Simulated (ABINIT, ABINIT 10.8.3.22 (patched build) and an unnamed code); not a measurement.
## Do two plane-wave codes agree on CaO (Fm-3m)?

Aim: repeat a many-body step on CaO (Fm-3m) in a second program.

Calculated with ABINIT 10.8.3.22 (patched build) and the unnamed code; PBE and many-body steps on it, plane waves.

This is a report of a sequence of runs, with most program output left out.

## (1) Set-up

It takes space group Fm-3m (No. 225, cubic). Conventional cell: a = 4.807 Å, b = 4.807 Å, c = 4.807 Å, α = 90.00°, β = 90.00°, γ = 90.00°. Ca has 6 O at 2.40 Å nearest. O has 6 Ca at 2.40 Å nearest. Farther neighbours and most contacts between anions are not listed.

The cell and positions are those that the Materials Project relaxed with its own functionals (PBE, PBE+U or r2SCAN), kept fixed.

## (2) Empty states on the mesh, 4×4×4 mesh, 98 bands

This step: ABINIT 10.8.3.22 (patched build); DFT, PBE, plane waves, norm-conserving pseudopotentials.

The sums over transitions need many empty states on a uniform mesh; this step solves for them.

Input file run.abi:

```
acell 3*1.0 Angstrom
rprim 
  -0.000000000000 2.403555696000 2.403555696000
  2.403555696000 -0.000000000000 2.403555696000
  2.403555696000 2.403555696000 -0.000000000000
ntypat 2
znucl 20 8
natom 2
typat 1 2
xred 
  0.000000000000 0.000000000000 0.000000000000
  0.500000000000 0.500000000000 0.500000000000
pp_dirpath "pseudos"
pseudos "Ca.upf, O.upf"
ecut 36
ngkpt 4 4 4
nshiftk 1
shiftk 0 0 0
kptopt 1
chksymbreak 0
iscf -2
irdden 1
istwfk *1
nband 98
nbdbuf 8
tolwfr 1e-09
nstep 60
prtvol 0
indata_prefix "in"
outdata_prefix "out"
tmpdata_prefix "tmp"
```

Launch:

```bash
$ abinit run.abi > log
```

This step gave:

```yaml
gap: 3.662 eV
k_of_the_valence_top: 0, 0, 0
k_of_the_conduction_bottom: 0.5, 0.5, 0
least_direct_gap: 4.035 eV
k_points_computed: 8
lowest_point_of_the_top_converged_band_above_the_valence_top: 104.9960 eV
```

On this mesh the gap is 3.662 eV.

The density comes from a self-consistent run that is not shown.

## (3) Screening, 4×4×4 mesh, 41 bands, screening to 141.5 eV

The RPA dielectric matrix is built and inverted for each q.

This step: RPA screening on PBE, plane waves, norm-conserving pseudopotentials.

Edit run.abi of step 2 so:

```diff
@@ -20,10 +20,11 @@
 chksymbreak 0
-iscf -2
-irdden 1
 istwfk *1
-nband 98
-nbdbuf 8
-tolwfr 1e-09
-nstep 60
-prtvol 0
+occopt 1
+irdwfk 1
+optdriver 3
+nband 41
+ecuteps 5.2
+inclvkb 2
+awtr 1
+symchi 1
 indata_prefix "in"
```

Launch:

```bash
$ abinit run.abi > log
```

This step gave:

| Quantity | Value |
| --- | --- |
| ε∞ with local fields, on this mesh, along the program's q direction | 3.677 |
| the same without local fields | 4.028 |
| plasma frequency | 28.19 eV |
| plane waves in the screening matrix | 113 |

Local fields lower ε∞ by 9 %. On a Γ-centred mesh this coarse the value itself is usually too large, while a short band sum pulls it down.

## (4) ABINIT, norm-conserving, Godby-Needs plasmon pole

The self-energy is evaluated for the states that the input lists, and the levels follow from it, in one-shot runs by the linearised quasiparticle equation.

This step: G0W0 on PBE, plane waves, norm-conserving pseudopotentials.

Edit run.abi of step 3 so:

```diff
@@ -23,8 +23,17 @@
 irdwfk 1
-optdriver 3
+optdriver 4
 nband 41
+gwcalctyp 0
+ecutsigx 36
+symsigma 1
+nkptgw 2
+kptgw 
+  0.0000000000 0.0000000000 0.0000000000
+  0.5000000000 0.5000000000 0.0000000000
+bdgw 
+  6 12
+  7 10
 ecuteps 5.2
-inclvkb 2
-awtr 1
-symchi 1
+irdscr 1
+ppmodel 1
 indata_prefix "in"
```

Launch:

```bash
$ abinit run.abi > log
```

Numbers from this step:

```
G0W0 gap on the points computed              : 5.718 eV
starting gap on the mesh                     : 3.662 eV
k of the valence top                         : 0, 0, 0
k of the conduction bottom                   : 0.5, 0.5, 0
Z at the valence top                         : 0.789
Z at the conduction bottom                   : 0.852
least direct G0W0 gap on the computed points : 6.046 eV
```

The gap on the mesh goes from 3.66 eV to 5.72 eV, a correction of +2.06 eV.

## (5) Screening, 4×4×4 mesh, 41 bands, screening to 141.5 eV

This step: RPA screening on PBE, plane waves, norm-conserving pseudopotentials.

Edit run.abi of step 4 so:

```diff
@@ -23,17 +23,14 @@
 irdwfk 1
-optdriver 4
+optdriver 3
 nband 41
-gwcalctyp 0
-ecutsigx 36
-symsigma 1
-nkptgw 2
-kptgw 
-  0.0000000000 0.0000000000 0.0000000000
-  0.5000000000 0.5000000000 0.0000000000
-bdgw 
-  6 12
-  7 10
 ecuteps 5.2
-irdscr 1
-ppmodel 1
+inclvkb 2
+awtr 1
+symchi 1
+gwcalctyp 2
+nfreqre 16
+freqremax 40 eV
+nfreqim 8
+spmeth 1
+nomegasf 120
 indata_prefix "in"
```

Launch:

```bash
$ abinit run.abi > log
```

Numbers from this step:

```
ε∞ with local fields, on this mesh, along the program's q direction : 3.686
the same without local fields                                       : 4.039
plasma frequency                                                    : 28.19 eV
plane waves in the screening matrix                                 : 113
```

## (6) ABINIT, norm-conserving, contour deformation

This step: G0W0 on PBE, plane waves, norm-conserving pseudopotentials.

Edit run.abi of step 5 so:

```diff
@@ -23,14 +23,16 @@
 irdwfk 1
-optdriver 3
+optdriver 4
 nband 41
+gwcalctyp 2
+ecutsigx 36
+symsigma 1
+nkptgw 2
+kptgw 
+  0.0000000000 0.0000000000 0.0000000000
+  0.5000000000 0.5000000000 0.0000000000
+bdgw 
+  6 12
+  7 10
 ecuteps 5.2
-inclvkb 2
-awtr 1
-symchi 1
-gwcalctyp 2
-nfreqre 16
-freqremax 40 eV
-nfreqim 8
-spmeth 1
-nomegasf 120
+irdscr 1
 indata_prefix "in"
```

Launch:

```bash
$ abinit run.abi > log
```

Numbers from this step:

```
G0W0 gap on the points computed              : 5.700 eV
starting gap on the mesh                     : 3.662 eV
k of the valence top                         : 0, 0, 0
k of the conduction bottom                   : 0.5, 0.5, 0
Z at the valence top                         : 0.752
Z at the conduction bottom                   : 0.828
least direct G0W0 gap on the computed points : 6.01 eV
```

Against G0W0 in ABINIT (4×4×4 mesh, 41 bands, screening to 141.5 eV, Godby-Needs plasmon pole), the gap moves by −0.018 eV.

## (7) the unnamed code, norm-conserving, Godby-Needs plasmon pole

This step: unnamed code; G0W0 on PBE, plane waves, norm-conserving pseudopotentials.

G0W0 replaces the xc potential by the self-energy, built once from these orbitals. Only a window of levels is corrected, while the sums run over the empty bands that the input names.

Input file input.yaml:

```yaml
crystal:
  lattice:
    - [0.0, 2.403555696, 2.403555696]
    - [2.403555696, 0.0, 2.403555696]
    - [2.403555696, 2.403555696, 0.0]
  atoms:
    - { symbol: Ca, position: [0.0, 0.0, 0.0] }
    - { symbol: O, position: [0.5, 0.5, 0.5] }
kpoints:
  mp_grid: { grid: [4, 4, 4] }
hamiltonian:
  xc: pbe
  pseudopotentials: { kind: nc, accuracy: standard }
scf:
  occupations: { method: fixed }
gw:
  n_empty_bands: 33
  ecut_chi: 141.5
  qp_bands: [v2, c2]
  qp_kpoints: [[0.0, 0.0, 0.0], [0.5, 0.5, 0.0]]
  screening: { model: godby_needs }
  pair_densities: pseudo
  plasmon_pole_fit_frequency: 28.1852
basis:
  ecutwfc: 979.61
```

Launch:

```bash
$ dft run input.yaml --threads 1 --pin off --max-ram 1382MiB --backend cpu --events-out ev --progress --plain --runs-dir out
```

Elapsed: 3.9 s, on 1 thread; peak memory 0.26 GiB.

Numbers from this step:

| Quantity | Value |
| --- | --- |
| G0W0 gap on the points computed | 5.702 eV |
| starting gap on the mesh | 3.655 eV |
| Z at the valence top | 0.7852 |
| Z at the conduction bottom | 0.8483 |
| k of the valence top | 0, 0, 0 |
| k of the conduction bottom | 0, -0.5, -0.5 |
| gap by the linearised equation | 5.714 eV |

Against G0W0 in ABINIT (4×4×4 mesh, 41 bands, screening to 141.5 eV, Godby-Needs plasmon pole), the gap moves by −0.016 eV.

## (8) the unnamed code, PAW, contour deformation

This step: G0W0 on PBE, plane waves, PAW.

input.yaml, the sections that differ from step 7:

```yaml
hamiltonian:
  xc: pbe
gw:
  n_empty_bands: 33
  ecut_chi: 141.5
  qp_bands: [v2, c2]
  qp_kpoints: [[0.0, 0.0, 0.0], [0.5, 0.5, 0.0]]
  screening: { model: contour_deformation }
# crystal, kpoints, scf: as in step 7
# basis: removed
```

The job ended after 2.2 s (1 thread; peak memory 0.25 GiB).

This step gave:

```
G0W0 gap on the points computed : 5.730 eV
starting gap on the mesh        : 3.648 eV
Z at the valence top            : 0.7521
Z at the conduction bottom      : 0.8284
k of the valence top            : 0, 0, 0
k of the conduction bottom      : 0, -0.5, -0.5
gap by the linearised equation  : 5.761 eV
```

Against G0W0 in ABINIT (4×4×4 mesh, 41 bands, screening to 141.5 eV, contour deformation), the gap moves by +0.030 eV.

## (9) the unnamed code, norm-conserving, contour deformation

This step: G0W0 on PBE, plane waves, norm-conserving pseudopotentials.

Edit input.yaml of step 8 so:

```diff
@@ -12,2 +12,3 @@
   xc: pbe
+  pseudopotentials: { kind: nc, accuracy: standard }
 scf:
@@ -20 +21,4 @@
   screening: { model: contour_deformation }
+  pair_densities: pseudo
+basis:
+  ecutwfc: 979.61
```

It took 3.9 s on 1 thread; peak memory 0.24 GiB.

This step gave:

| Quantity | Value |
| --- | --- |
| G0W0 gap on the points computed | 5.696 eV |
| starting gap on the mesh | 3.655 eV |
| k of the valence top | 0, 0, 0 |
| k of the conduction bottom | 0, -0.5, -0.5 |
| gap by the linearised equation | 5.726 eV |

Against G0W0 in ABINIT (4×4×4 mesh, 41 bands, screening to 141.5 eV, contour deformation), the gap moves by −0.004 eV.

## (10) The runs together

Times are wall times on the hardware named with each run, good to a factor of about two.

| run | mesh | bands | screening cutoff (eV) | DFT gap (eV) | gap on the mesh (eV) | direct (eV) | ε∞ used | time |
| --- | --- | --- | --- | --- | --- | --- | --- | --- |
| ABINIT, norm-conserving, Godby-Needs plasmon pole | 4×4×4 | 41 | 141.5 | 3.662 | 5.718 | 6.046 | 3.68 | - |
| ABINIT, norm-conserving, contour deformation | 4×4×4 | 41 | 141.5 | 3.662 | 5.700 | 6.010 | 3.69 | - |
| unnamed code, norm-conserving, Godby-Needs plasmon pole | 4×4×4 | 41 | 141.5 | 3.655 | 5.702 | - | 3.68 | 3.9 s |
| unnamed code, PAW, contour deformation | 4×4×4 | 41 | 141.5 | 3.648 | 5.730 | - | 3.70 | 2.2 s |
| unnamed code, norm-conserving, contour deformation | 4×4×4 | 41 | 141.5 | 3.655 | 5.696 | - | 3.68 | 3.9 s |

## (11) Summary of results

* ABINIT, norm-conserving, Godby-Needs plasmon pole: 5.718 eV
* ABINIT, norm-conserving, contour deformation: 5.700 eV
* the unnamed code, norm-conserving, Godby-Needs plasmon pole: 5.702 eV
* the unnamed code, PAW, contour deformation: 5.730 eV
* the unnamed code, norm-conserving, contour deformation: 5.696 eV
* known limits: not at the basis limit; coarse k mesh

**Reading.** The unnamed code, norm-conserving, Godby-Needs plasmon pole lies −0.016 eV from ABINIT, norm-conserving, Godby-Needs plasmon pole; the starts differ by −0.007 eV and the shifts by −0.009 eV. The unnamed code solves the quasiparticle equation for its root while ABINIT linearises it; linearised, the unnamed code gives 5.714 eV, −0.004 eV from ABINIT. The unnamed code, PAW, contour deformation lies +0.030 eV from ABINIT, norm-conserving, contour deformation; the starts differ by −0.014 eV and the shifts by +0.043 eV. The unnamed code solves the quasiparticle equation for its root while ABINIT linearises it; linearised, the unnamed code gives 5.761 eV, +0.061 eV from ABINIT. The unnamed code, norm-conserving, contour deformation lies −0.004 eV from ABINIT, norm-conserving, contour deformation; the starts differ by −0.007 eV and the shifts by +0.003 eV. The unnamed code solves the quasiparticle equation for its root while ABINIT linearises it; linearised, the unnamed code gives 5.726 eV, +0.026 eV from ABINIT. Rows with PAW differ in potentials and in the treatment of core-valence exchange; only pairs with norm-conserving files and the same frequency model test the programs themselves. The unnamed code builds its density on the GW mesh itself and its time holds the whole chain; ABINIT read a density from a denser mesh. Bands and cutoff are finite, so the gap is not at the basis limit. The miss can reach some tenths of an eV and take either sign; the mesh is an error of its own. In the G0W0 runs levels were corrected at 2 k points alone, so a gap called «on the mesh» is the least over those, and an edge elsewhere would be missed. The 4×4×4 mesh is coarse for this cell (its supercell is 14 Å along the shortest edge). The RPA ε∞ on it, from the PBE start, is 3.68; such meshes misread the long-range screening, most where the gap is narrow.

[Paths, hosts, dates, memory and timing lines, banners, echoed tables and standing remarks are left out of the program output.]

[Logs are printed without paths, hosts, clocks, repeated set-up lines and the standing remarks that a program may print on its own settings, such as how far it seeks lower states.]

[Runs of the session that timed out or met a known fault of the program may be left out.]

[Hosts, paths, dates, database ids (printed as entryN), source tags and the programs' standing remarks are cut or masked in the printed files.]

[G0W0 gaps are taken among the corrected bands and points alone; a level outside them can change the order at an edge.]

[Where the unnamed code stands beside ABINIT at settings called matched, ABINIT's density can come from a denser mesh and the files from another edition; pairs whose starting gaps differed by over 0.03 eV were left out, so agreement reads better than it is.]
